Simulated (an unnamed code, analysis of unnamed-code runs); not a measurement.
# V_O in SiO2 (P3_121), charge +1

One charge state (+1) of a vacancy in SiO2 (P3_121), run in a cell of 72 host atoms with 1 O taken out.

Method: plane-wave PAW DFT, PBE; relaxation and single points of a defect supercell at fixed charge in a uniform background, in the unnamed code.

## (1) The structure

The cell holds 71 atoms: 24 Si and 47 O. Its edges and angles: a = 10.042 Å, b = 10.042 Å, c = 11.019 Å, α = 90.0°, β = 90.0°, γ = 120.0°. It derives from SiO2 (space group P3_121). Nearest the centre at fractional (0.293, 0.421, 0.564): Si10 at 1.63 Å, Si29 at 1.63 Å, O9 at 2.63 Å, O34 at 2.65 Å, O33 at 2.65 Å, O15 at 2.65 Å, O4 at 2.68 Å, O14 at 2.68 Å. The cell carries charge +1.

Known beforehand: the electronic dielectric constant, (2.49, 2.49, 2.52), and the static one, (4.64, 4.64, 4.86), computed on the host (DFPT, PBEsol, on the r2SCAN cell), and a cell off the functional's own equilibrium shifts the ionic part.

The cell's shortest repeat is 10.0 Å.

The total moment is held at 1 μB.

## (2) Geometry, PBE

Each atom starts 0.05 Å or so off its site in a random direction. Forces are taken at the zone centre alone. The cell holds 1 electron fewer than the neutral one, with a uniform background that keeps it neutral on the whole. The electron count is odd, so at least one spin is unpaired; this run locks the moment at 1 μB.

Input file qp1_M1.relax_smeared/input.yaml:

```yaml
crystal:
  lattice:
    - [10.04161212, 0.0, 0.0]
    - [-5.02080606, 8.69629119, 0.0]
    - [0.0, 0.0, 11.01850023]
  atoms:
    - { symbol: Si, position: [0.26176461, 0.26176461, 0.0] }
    - { symbol: Si, position: [0.0, 0.23823539, 0.33333333] }
    - { symbol: Si, position: [0.23823539, 0.0, 0.16666667] }
    - { symbol: O, position: [0.1279374, 0.20722399, 0.39723509] }
    - { symbol: O, position: [0.29277601, 0.42071341, 0.06390176] }
    - { symbol: O, position: [0.07928659, 0.3720626, 0.23056842] }
    - { symbol: O, position: [0.20722399, 0.1279374, 0.10276491] }
    - { symbol: O, position: [0.3720626, 0.07928659, 0.26943158] }
    - { symbol: O, position: [0.42071341, 0.29277601, 0.43609824] }
    - { symbol: Si, position: [0.26176461, 0.26176461, 0.5] }
    - { symbol: Si, position: [0.0, 0.23823539, 0.83333333] }
    - { symbol: Si, position: [0.23823539, 0.0, 0.66666667] }
    - { symbol: O, position: [0.1279374, 0.20722399, 0.89723509] }
    - { symbol: O, position: [0.07928659, 0.3720626, 0.73056842] }
    - { symbol: O, position: [0.20722399, 0.1279374, 0.60276491] }
    - { symbol: O, position: [0.3720626, 0.07928659, 0.76943158] }
    - { symbol: O, position: [0.42071341, 0.29277601, 0.93609824] }
    - { symbol: Si, position: [0.26176461, 0.76176461, 0.0] }
    - { symbol: Si, position: [0.0, 0.73823539, 0.33333333] }
    - { symbol: Si, position: [0.23823539, 0.5, 0.16666667] }
    - { symbol: O, position: [0.1279374, 0.70722399, 0.39723509] }
    - { symbol: O, position: [0.29277601, 0.92071341, 0.06390176] }
    - { symbol: O, position: [0.07928659, 0.8720626, 0.23056842] }
    - { symbol: O, position: [0.20722399, 0.6279374, 0.10276491] }
    - { symbol: O, position: [0.3720626, 0.57928659, 0.26943158] }
    - { symbol: O, position: [0.42071341, 0.79277601, 0.43609824] }
    - { symbol: Si, position: [0.26176461, 0.76176461, 0.5] }
    - { symbol: Si, position: [0.0, 0.73823539, 0.83333333] }
    - { symbol: Si, position: [0.23823539, 0.5, 0.66666667] }
    - { symbol: O, position: [0.1279374, 0.70722399, 0.89723509] }
    - { symbol: O, position: [0.29277601, 0.92071341, 0.56390176] }
    - { symbol: O, position: [0.07928659, 0.8720626, 0.73056842] }
    - { symbol: O, position: [0.20722399, 0.6279374, 0.60276491] }
    - { symbol: O, position: [0.3720626, 0.57928659, 0.76943158] }
    - { symbol: O, position: [0.42071341, 0.79277601, 0.93609824] }
    - { symbol: Si, position: [0.76176461, 0.26176461, 0.0] }
    - { symbol: Si, position: [0.5, 0.23823539, 0.33333333] }
    - { symbol: Si, position: [0.73823539, 0.0, 0.16666667] }
    - { symbol: O, position: [0.6279374, 0.20722399, 0.39723509] }
    - { symbol: O, position: [0.79277601, 0.42071341, 0.06390176] }
    - { symbol: O, position: [0.57928659, 0.3720626, 0.23056842] }
    - { symbol: O, position: [0.70722399, 0.1279374, 0.10276491] }
    - { symbol: O, position: [0.8720626, 0.07928659, 0.26943158] }
    - { symbol: O, position: [0.92071341, 0.29277601, 0.43609824] }
    - { symbol: Si, position: [0.76176461, 0.26176461, 0.5] }
    - { symbol: Si, position: [0.5, 0.23823539, 0.83333333] }
    - { symbol: Si, position: [0.73823539, 0.0, 0.66666667] }
    - { symbol: O, position: [0.6279374, 0.20722399, 0.89723509] }
    - { symbol: O, position: [0.79277601, 0.42071341, 0.56390176] }
    - { symbol: O, position: [0.57928659, 0.3720626, 0.73056842] }
    - { symbol: O, position: [0.70722399, 0.1279374, 0.60276491] }
    - { symbol: O, position: [0.8720626, 0.07928659, 0.76943158] }
    - { symbol: O, position: [0.92071341, 0.29277601, 0.93609824] }
    - { symbol: Si, position: [0.76176461, 0.76176461, 0.0] }
    - { symbol: Si, position: [0.5, 0.73823539, 0.33333333] }
    - { symbol: Si, position: [0.73823539, 0.5, 0.16666667] }
    - { symbol: O, position: [0.6279374, 0.70722399, 0.39723509] }
    - { symbol: O, position: [0.79277601, 0.92071341, 0.06390176] }
    - { symbol: O, position: [0.57928659, 0.8720626, 0.23056842] }
    - { symbol: O, position: [0.70722399, 0.6279374, 0.10276491] }
    - { symbol: O, position: [0.8720626, 0.57928659, 0.26943158] }
    - { symbol: O, position: [0.92071341, 0.79277601, 0.43609824] }
    - { symbol: Si, position: [0.76176461, 0.76176461, 0.5] }
    - { symbol: Si, position: [0.5, 0.73823539, 0.83333333] }
    - { symbol: Si, position: [0.73823539, 0.5, 0.66666667] }
    - { symbol: O, position: [0.6279374, 0.70722399, 0.89723509] }
    - { symbol: O, position: [0.79277601, 0.92071341, 0.56390176] }
    - { symbol: O, position: [0.57928659, 0.8720626, 0.73056842] }
    - { symbol: O, position: [0.70722399, 0.6279374, 0.60276491] }
    - { symbol: O, position: [0.8720626, 0.57928659, 0.76943158] }
    - { symbol: O, position: [0.92071341, 0.79277601, 0.93609824] }
  host:
    repeats: [2, 2, 2]
    atoms:
      - { symbol: Si, position: [0.52352922, 0.52352922, 0.0] }
      - { symbol: Si, position: [0.0, 0.47647078, 0.66666667] }
      # ... 7 more atoms of the perfect host
total_charge: 1
basis:
  ecutwfc: 420
  xc_grid: 2
hamiltonian:
  xc: pbe
  pseudopotentials: { kind: paw, paw: { folder: soft_1 } }
kpoints:
  mp_grid: { grid: [1, 1, 1] }
magnetization:
  spin_polarized: true
  initial_magnetization: 1
  spin_locking: { lock_magnetization: hard }
scf:
  occupations: { method: fermi_dirac, width: 0.01 }
  max_iter: 60
output:
  forces: true
  charged_corrections:
    epsilon: [2.49, 2.49, 2.52]
    static_epsilon: [4.64, 4.64, 4.86]
    defect_position: [0.292776, 0.420713, 0.563902]
relax:
  f_tol: 0.01
  max_steps: 80
  random_displacement: { amplitude: 0.05, seed: 6547 }
checkpoint:
  write: "../qp1_M1.relax_smeared.run"
  compress: false
  write_wavefunctions: true
  write_every: 100000
```

Launch:

```sh
dft run input.yaml --threads 4 --pin off --max-ram 11304MiB --backend cpu --events-out ev --progress --plain --runs-dir out
```

Numbers of over 12 decimals in the logs are rounded to 6 here.

What it wrote:

```text
[... repeated set-up lines and file paths are left out, and long positions are rounded to six places ...]
Engine: dft, aarch64-unknown-linux-gnu
Pseudopotentials: kind: paw
Pseudopotential: Si, paw, valence charge 4, recommended cutoff 420 eV (normal), soft_1/Si.paw
Pseudopotential: O, paw, valence charge 6, recommended cutoff 420 eV (normal), soft_1/O.paw
Functional definition: PBE
  parameter kappa = 0.804
  parameter beta = 0.066725
  exchange = pbe_x(kappa = kappa, mu = beta*pi^2/3)
  correlation = pbe_c(beta = beta)
Crystal: 71 atoms, lattice volume = 962.188 Å³
Basis set: ecut = 420 eV, 18793 PW (Γ), exchange–correlation on 144×144×150 points (8 copies of the dense FFT grid, shifted against one another)
Bands: 260, of which v1, the nominal top of the filled ones, is band 189 counted from 1 (188 counted from 0)
Symmetry: 1 space group operations
k-points: 1
Non-local potential: Si, projectors of the file, l = 0: 2, l = 1: 2, l = 2: 1
Non-local potential: O, projectors of the file, l = 0: 2, l = 1: 2, l = 2: 1
PAW form: soft (Blöchl's): semilocal exchange-correlation on the pseudo side does not see the compensation charge
PAW one-centre angular grid: Si, 110 points (default); XC on 64 Gauss nodes
PAW one-centre angular grid: O, 110 points (default); XC on 64 Gauss nodes
Initial density: superposition of atomic densities (chi_scale 0.1, normalization cell, long waves kept (reshape's long-wave potential 0.19 eV rms))
Starting moments: Σ|m| = 1 μB on 71 of 71 sites
Initial wavefunctions: pseudopotential atomic-orbital guess
Functional: x = pbe(κ = 0.804, μ = 0.219515), c = pbe(β = 0.066725)
SCF iter   1: F=—  HF=-42050.021029 eV  |F-HF|=—  |Δ(HF+E_count)|=         —  Δρ=6.68e-2 (↑6.56e-2 ↓6.68e-2)  dr2=1.55e2  dr2_m=1.28e-1  M=1.000 μB ∫|m|=1.040 μB  β_m=0.30  ethr=3.10e-3  ⟨swp⟩=6.0  Hψ=2312  notcnv=0  defer=79
preconditioner: auto → Resta (q_TF=auto, 2.334 Å⁻¹)  ε∞=2.7  [insulator: Δε(μ)=2.605 eV  Ē_g=17.637 eV  σ=0.010 eV  W_gap=1.00  n_scr=212 (ndim 8)  ℏωp=23.2 eV  f_vac=0.012  D(μ)=0.00/eV (n_scr^D=0)  ε∞_Penn≈2.7]
spin=Collinear: Resta preconditioning applied to the charge; magnetization (m = ρ↑ − ρ↓) channel mixes plain (no charge-response kernel on spin).
SCF iter   2: F=—  HF=-42013.809614 eV  |F-HF|=—  |Δ(HF+E_count)|=    3.62e1  Δρ=2.94e-2 (↑2.86e-2 ↓2.94e-2)  dr2=3.18e1  dr2_m=6.31e-2  M=1.000 μB ∫|m|=1.032 μB  β_m=0.41  ethr=3.10e-3  ⟨swp⟩=3.5  Hψ=994  notcnv=0  defer=134
SCF iter   3: F=—  HF=-42007.074093 eV  |F-HF|=—  |Δ(HF+E_count)|=    6.74e0  Δρ=1.28e-2 (↑1.28e-2 ↓1.27e-2)  dr2=3.09e0  dr2_m=1.13e-2  M=1.000 μB ∫|m|=1.133 μB  β_m=0.68  ethr=3.10e-3  ⟨swp⟩=3.5  Hψ=865  notcnv=0  defer=134
SCF iter   4: F=—  HF=-42007.187506 eV  |F-HF|=—  |Δ(HF+E_count)|=   1.13e-1  Δρ=2.31e-3 (↑1.93e-3 ↓2.31e-3)  dr2=1.60e-1  dr2_m=2.04e-3  M=1.000 μB ∫|m|=1.085 μB  β_m=0.62  ethr=8.19e-4  ⟨swp⟩=3.5  Hψ=984  notcnv=0  defer=134
SCF iter   5: F=—  HF=-42007.199688 eV  |F-HF|=—  |Δ(HF+E_count)|=   1.22e-2  Δρ=1.03e-3 (↑7.45e-4 ↓1.03e-3)  dr2=2.55e-2  dr2_m=1.05e-3  M=1.000 μB ∫|m|=1.065 μB  β_m=0.69  ethr=4.25e-5  ⟨swp⟩=3.5  Hψ=780  notcnv=0  defer=134
SCF iter   6: F=—  HF=-42007.218632 eV  |F-HF|=—  |Δ(HF+E_count)|=   1.89e-2  Δρ=5.29e-4 (↑3.78e-4 ↓5.29e-4)  dr2=7.02e-3  dr2_m=1.86e-4  M=1.000 μB ∫|m|=1.057 μB  β_m=0.72  ethr=6.77e-6  ⟨swp⟩=3.0  Hψ=763  notcnv=0  defer=134
SCF iter   7: F=—  HF=-42007.222875 eV  |F-HF|=—  |Δ(HF+E_count)|=   4.24e-3  Δρ=4.92e-4 (↑2.55e-4 ↓4.92e-4)  dr2=6.40e-3  dr2_m=2.86e-4  M=1.000 μB ∫|m|=1.055 μB  β_m=0.57  ethr=1.86e-6  ⟨swp⟩=3.0  Hψ=760  notcnv=0  defer=134
SCF iter   8: F=—  HF=-42007.222853 eV  |F-HF|=—  |Δ(HF+E_count)|=   2.20e-5  Δρ=8.00e-5 (↑8.00e-5 ↓7.82e-5)  dr2=1.78e-4  dr2_m=4.59e-6  M=1.000 μB ∫|m|=1.058 μB  β_m=0.59  ethr=1.70e-6  ⟨swp⟩=2.0  Hψ=645  notcnv=0  defer=134
SCF iter   9: F=—  HF=-42007.222440 eV  |F-HF|=—  |Δ(HF+E_count)|=   4.13e-4  Δρ=3.06e-5 (↑2.97e-5 ↓3.06e-5)  dr2=3.00e-5  dr2_m=6.10e-7  M=1.000 μB ∫|m|=1.058 μB  β_m=0.64  ethr=4.71e-8  ⟨swp⟩=2.0  Hψ=834  notcnv=0  defer=134
SCF iter  10: F=—  HF=-42007.222492 eV  |F-HF|=—  |Δ(HF+E_count)|=   5.19e-5  Δρ=1.50e-5 (↑1.20e-5 ↓1.50e-5)  dr2=6.28e-6  dr2_m=1.70e-7  M=1.000 μB ∫|m|=1.058 μB  β_m=0.63  ethr=7.96e-9  ⟨swp⟩=2.0  Hψ=757  notcnv=0  defer=134
SCF iter  11: F=—  HF=-42007.222500 eV  |F-HF|=—  |Δ(HF+E_count)|=   7.85e-6  Δρ=4.24e-6 (↑4.01e-6 ↓4.24e-6)  dr2=5.06e-7  dr2_m=2.38e-8  M=1.000 μB ∫|m|=1.058 μB  β_m=0.71  ethr=6.63e-10  ⟨swp⟩=4.0  Hψ=1549  notcnv=0
SCF iter  12: F=-42007.222501 eV  HF=-42007.222501 eV  |F-HF|=5.14e-8  |Δ(HF+E_count)|=   1.25e-6  Δρ=3.05e-6 (↑2.05e-6 ↓3.05e-6)  dr2=2.26e-7  dr2_m=9.05e-9  M=1.000 μB ∫|m|=1.058 μB  ethr=1.34e-10  ⟨swp⟩=3.0  Hψ=1159  notcnv=0
SCF 1 converged in 12 iterations: F = -42007.222501 eV  dr2 = 2.26e-7
  greatest PAW one-centre occupation: 0.865 electrons in one spin orbital (limit 2), on the O atom at site 13 (counted from 0), in its partial waves of l = 0
relax step   1: F+E_penalty+E_count = -42007.22250124 eV  Δ(F+E_penalty+E_count) = +0.000e0 eV  max|allowed force component| = 3.412e0 eV/Å  Δτ_max = 0.0000 Å  (12 SCF iters, dr2 threshold 2.50e-6 eV, accepted)
[... the SCF cycles and remarks between the steps are left out from here to the last step ...]
relax step   2: F+E_penalty+E_count = -42009.05796813 eV  Δ(F+E_penalty+E_count) = -1.835e0 eV  max|allowed force component| = 2.414e0 eV/Å  Δτ_max = 0.0641 Å  (7 SCF iters, dr2 threshold 1.00e-4 eV, accepted)
relax step   3: F+E_penalty+E_count = -42010.47729444 eV  Δ(F+E_penalty+E_count) = -1.419e0 eV  max|allowed force component| = 6.924e-1 eV/Å  Δτ_max = 0.2000 Å  (7 SCF iters, dr2 threshold 1.00e-4 eV, accepted)
relax step   4: F+E_penalty+E_count = -42010.56774723 eV  Δ(F+E_penalty+E_count) = -9.045e-2 eV  max|allowed force component| = 1.163e-1 eV/Å  Δτ_max = 0.0880 Å  (6 SCF iters, dr2 threshold 3.94e-5 eV, accepted)
relax step   5: F+E_penalty+E_count = -42010.54255575 eV  Δ(F+E_penalty+E_count) = +2.519e-2 eV  max|allowed force component| = 2.792e-1 eV/Å  Δτ_max = 0.2000 Å  (8 SCF iters, dr2 threshold 8.45e-7 eV, rejected (line search))
relax step   6: F+E_penalty+E_count = -42010.59164709 eV  Δ(F+E_penalty+E_count) = -2.390e-2 eV  max|allowed force component| = 1.350e-1 eV/Å  Δτ_max = 0.1000 Å  (10 SCF iters, accepted)
relax step   7: F+E_penalty+E_count = -42010.58999205 eV  Δ(F+E_penalty+E_count) = +1.655e-3 eV  max|allowed force component| = 2.207e-1 eV/Å  Δτ_max = 0.0440 Å  (8 SCF iters, dr2 threshold 1.14e-6 eV, rejected (line search))
relax step   8: F+E_penalty+E_count = -42010.59795881 eV  Δ(F+E_penalty+E_count) = -6.312e-3 eV  max|allowed force component| = 5.171e-2 eV/Å  Δτ_max = 0.0212 Å  (8 SCF iters, accepted)
relax step   9: F+E_penalty+E_count = -42010.60267326 eV  Δ(F+E_penalty+E_count) = -4.714e-3 eV  max|allowed force component| = 3.853e-2 eV/Å  Δτ_max = 0.0500 Å  (8 SCF iters, dr2 threshold 3.92e-7 eV, accepted)
relax step  10: F+E_penalty+E_count = -42010.60386136 eV  Δ(F+E_penalty+E_count) = -1.188e-3 eV  max|allowed force component| = 3.899e-2 eV/Å  Δτ_max = 0.0289 Å  (8 SCF iters, dr2 threshold 2.18e-7 eV, accepted)
relax step  11: F+E_penalty+E_count = -42010.60430047 eV  Δ(F+E_penalty+E_count) = -4.391e-4 eV  max|allowed force component| = 1.591e-2 eV/Å  Δτ_max = 0.0251 Å  (7 SCF iters, dr2 threshold 8.44e-7 eV, accepted)
SCF iter   1: F=—  HF=-42010.605210 eV  |F-HF|=—  |Δ(HF+E_count)|=         —  Δρ=1.61e-4 (↑1.58e-4 ↓1.61e-4)  dr2=6.88e-4  dr2_m=6.26e-6  M=1.000 μB ∫|m|=1.040 μB  β_m=0.30  ethr=1.77e-6  ⟨swp⟩=5.0  Hψ=1244  notcnv=0  defer=131
SCF iter   2: F=—  HF=-42010.605092 eV  |F-HF|=—  |Δ(HF+E_count)|=   1.17e-4  Δρ=1.15e-4 (↑1.13e-4 ↓1.15e-4)  dr2=3.54e-4  dr2_m=3.39e-6  M=1.000 μB ∫|m|=1.040 μB  β_m=0.65  ethr=1.82e-7  ⟨swp⟩=1.0  Hψ=598  notcnv=0  defer=131
SCF iter   3: F=—  HF=-42010.604994 eV  |F-HF|=—  |Δ(HF+E_count)|=   9.85e-5  Δρ=3.56e-5 (↑3.49e-5 ↓3.56e-5)  dr2=2.94e-5  dr2_m=5.17e-8  M=1.000 μB ∫|m|=1.040 μB  β_m=0.56  ethr=9.38e-8  ⟨swp⟩=2.0  Hψ=763  notcnv=0  defer=131
SCF iter   4: F=—  HF=-42010.604386 eV  |F-HF|=—  |Δ(HF+E_count)|=   6.08e-4  Δρ=1.29e-5 (↑1.25e-5 ↓1.29e-5)  dr2=2.53e-6  dr2_m=2.75e-8  M=1.000 μB ∫|m|=1.040 μB  β_m=0.78  ethr=7.79e-9  ⟨swp⟩=2.0  Hψ=741  notcnv=0  defer=131
SCF iter   5: F=—  HF=-42010.604386 eV  |F-HF|=—  |Δ(HF+E_count)|=   5.26e-7  Δρ=3.62e-6 (↑3.62e-6 ↓3.56e-6)  dr2=3.69e-7  dr2_m=1.38e-9  M=1.000 μB ∫|m|=1.040 μB  β_m=0.76  ethr=6.72e-10  ⟨swp⟩=2.0  Hψ=765  notcnv=0  defer=131
SCF iter   6: F=-42010.604386 eV  HF=-42010.604386 eV  |F-HF|=2.15e-8  |Δ(HF+E_count)|=   3.50e-8  Δρ=1.37e-6 (↑1.37e-6 ↓1.37e-6)  dr2=4.88e-8  dr2_m=1.38e-10  M=1.000 μB ∫|m|=1.040 μB  ethr=2.65e-11  ⟨swp⟩=4.0  Hψ=1564  notcnv=0
SCF 12 converged in 6 iterations: F = -42010.604386 eV  dr2 = 4.88e-8
relax step  12: F+E_penalty+E_count = -42010.60438626 eV  Δ(F+E_penalty+E_count) = -8.579e-5 eV  max|allowed force component| = 5.961e-3 eV/Å  Δτ_max = 0.0065 Å  (6 SCF iters, accepted)
NSCF: frozen V_eff on 1 k-points
the band table was solved once a step of the walk had ended and its energy, with any forces and stress, was formed, with the checks that follow a solve (2567 applications of the Hamiltonian). They found nothing against the state; [...]
SCF converged after 6 iterations
Stability checked in part: among states of this total moment the steps that led to this state did not find it unstable. No probe was made; neither looks for a lower state of another moment (fixed_total_moment; see scf.lower_state_search)
Magnetization: 1.0000 μB (189.0000 up, 188.0000 down)
Absolute magnetization: 1.0435 μB (∫|ρ↑−ρ↓|, with the PAW one-centre terms)
Spin contamination: 0.0021 ħ² per cell (⟨S²⟩ above its minimum at these occupations)
Per-site moments (μB) at R_I (Å): [(-4.619596165673765e-6, 0.669603), (0.00046133, 0.665011), (4.18411576360739e-5, 0.669826), [... 68 left out ...]
Free energy (F): -42010.604386 eV
Harris-Foulkes:  -42010.604386 eV  (|F-HF|=2.15e-8)
Internal energy: -42010.604386 eV  (E = F + TS)
E sigma→0 (E₀):  -42010.604386 eV
Fermi energy:    3.203329 (↑ 4.703474, ↓ 2.920158) eV
--- Per-component energies (eV) ---
  E_band       = -1837.055604
  E_kinetic    = 9115.603168
  E_local      = -24097.971623  (includes V_loc(G=0)·N_el)
  E_nonlocal   = 2977.605839
  E_hartree    = 8882.865921
  E_xc         = -4731.867608
  E_vxc        = -5456.907541  (∫ρ·V_xc dr)
  E_paw        = -19977.488623  (= ΣΔE_a)
  E_vpaw       = -2141.154795  (= ΣTr[D̂ρ^β])
  E_aug_tail   = 0.039187  (compensation charges beyond the density's cutoff)
  E_ewald      = -14179.390649
  E_smearing   = -0.000000  (= −TS)
  E_closure    = -0.000000  (closes the sum)
  E_deformation_potential = 11.090266  (in the stress; not in F)
  Σ components = -42010.604386   (vs F -42010.604386, Δ=0.00e0)
--- Forces (eV/Å), atoms counted from 1 ---
  atom   1  Si     0.00005474    -0.00043220     0.00190501
  atom   2  Si    -0.00139762     0.00291164     0.00096329
  [... 1 atom left out ...]
  atom   4  O      0.00349885    -0.00178627     0.00496203
  [... 4 atoms left out ...]
  atom   9  O     -0.00596208    -0.00589551     0.00183791
  atom  10  Si     0.00092901     0.00072200    -0.00358965
  [... 3 atoms left out ...]
  atom  14  O     -0.00189563     0.00002218     0.00103413
  atom  15  O      0.00023210     0.00396654    -0.00234066
  [... 9 atoms left out ...]
  atom  25  O      0.00050122     0.00072619    -0.00032058
  atom  26  O     -0.00097717    -0.00224627    -0.00127363
  [... 2 atoms left out ...]
  atom  29  Si    -0.00052645     0.00127201    -0.00298525
  [... 3 atoms left out ...]
  atom  33  O      0.00010389     0.00287417     0.00221280
  atom  34  O      0.00143534     0.00177300     0.00190364
  [... 37 atoms left out ...]
  max |Σ_I F_I| component: 4.17e-5 eV/Å
--- Charged-cell corrections in eV (Makov–Payne, q = +1.000 e, ε = [4.640, 4.640, 4.860]) ---
  F (periodic)     = -42010.604386  (uncorrected; the corrections below are reported, never added to it)
  E_corr1          = +0.439665  (monopole, q²α_M/2ε̄L, of the cell on which ε is isotropic)
  F Makov-Payne    = -42010.164721  (F + E_corr1; no measured alignment; for a localised charge, not one spread in a band: unchecked)
  no potential alignment in this run, which stands beside a crystal: run the host's input off dft write-host-input, and read the two finished runs by dft place-levels (neither reads a slab, a wire or a sheet, whose cell leaves a vacuum)
--- Band table (eV) ---
  k-point 0 ↑: bands = ["-17.3966", "-17.1992", "-16.9796", "-16.9370", [... 252 left out ...] "13.3698", "13.4085", "13.4547", "13.4993"]
  k-point 0 ↓: bands = ["-17.3636", "-17.1470", "-16.9597", "-16.9071", [... 252 left out ...] "13.3823", "13.4197", "13.4626", "13.5123"]
--- Relaxed structure (12 steps of the walk, 10 accepted, 0 SCFs on fresh bases) ---
  F+E_penalty+E_count = -42010.60438626 eV   max|allowed force component| = 5.961e-3 eV/Å
  atoms:
    - { symbol: Si, position: [0.261559, 0.259350, 0.001844] }
    - { symbol: Si, position: [-0.007078, 0.244907, 0.334495] }
    [... 1 atom left out ...]
    - { symbol: O, position: [0.115621, 0.221512, 0.418317] }
    [... 4 atoms left out ...]
    - { symbol: O, position: [0.414959, 0.309856, 0.431266] }
    - { symbol: Si, position: [0.256987, 0.254260, 0.503366] }
    [... 3 atoms left out ...]
    - { symbol: O, position: [0.079927, 0.357874, 0.722160] }
    - { symbol: O, position: [0.215812, 0.123962, 0.603262] }
    [... 9 atoms left out ...]
    - { symbol: O, position: [0.377132, 0.583118, 0.269218] }
    - { symbol: O, position: [0.427308, 0.802975, 0.430221] }
    [... 2 atoms left out ...]
    - { symbol: Si, position: [0.239123, 0.492331, 0.669232] }
    [... 3 atoms left out ...]
    - { symbol: O, position: [0.216129, 0.603215, 0.578996] }
    - { symbol: O, position: [0.376615, 0.572727, 0.765482] }
    [... 37 atoms left out ...]
```

The job ended after 2.5 min (4 threads of Arm Neoverse V1, shared host; peak memory 1.7 GiB).

Relaxation path:

```csv
step,energy less that of the first step (eV),largest force component (eV/Å)
1,0.0000,3.4125
2,-1.8355,2.4143
3,-3.2548,0.6924
4,-3.3452,0.1163
5,-3.3201,0.2792
6,-3.3691,0.1350
7,-3.3675,0.2207
8,-3.3755,0.0517
9,-3.3802,0.0385
10,-3.3814,0.0390
11,-3.3818,0.0159
12,-3.3819,0.0060
```

Relaxation steps 5, 7 were tried and not accepted.

The atoms that moved most (Å, from the sites as typed, ahead of the random displacement, the mean shift of all atoms taken out):

```csv
atom,dx,dy,dz,length
O33,0.211,-0.214,-0.270,0.404
O4,-0.198,0.125,0.225,0.324
O39,-0.188,-0.038,0.140,0.238
O44,-0.197,0.048,-0.109,0.230
O31,0.039,-0.178,0.131,0.225
O9,-0.146,0.149,-0.061,0.217
O14,0.075,-0.123,-0.100,0.176
O8,-0.130,0.013,0.066,0.146
```

The largest force component ends at 0.0060 eV/Å, within the tolerance of 0.01 eV/Å. The energy fell by 3.38 eV, counted from the randomly displaced start.

Neighbours of the ideal centre at the end:

```csv
atom,distance (Å)
Si29,1.594
Si10,1.663
O33,2.321
O4,2.486
O9,2.499
O14,2.580
O34,2.586
O15,2.713
```

(Part 1 of 2 ends here.)

[Logs are printed without paths, hosts, clocks, repeated set-up lines and the standing remarks that a program may print on its own settings, such as how far it seeks lower states.]

[Hosts, paths, dates, database ids (printed as entryN), source tags and the programs' standing remarks are cut or masked in the printed files.]

[A defect's name tells the site on which it was built; relaxed atoms can leave that site.]

[For some hosts the program warned that the k-mesh of the response run may be too coarse for force constants and the static dielectric constant; such warnings are not shown here.]
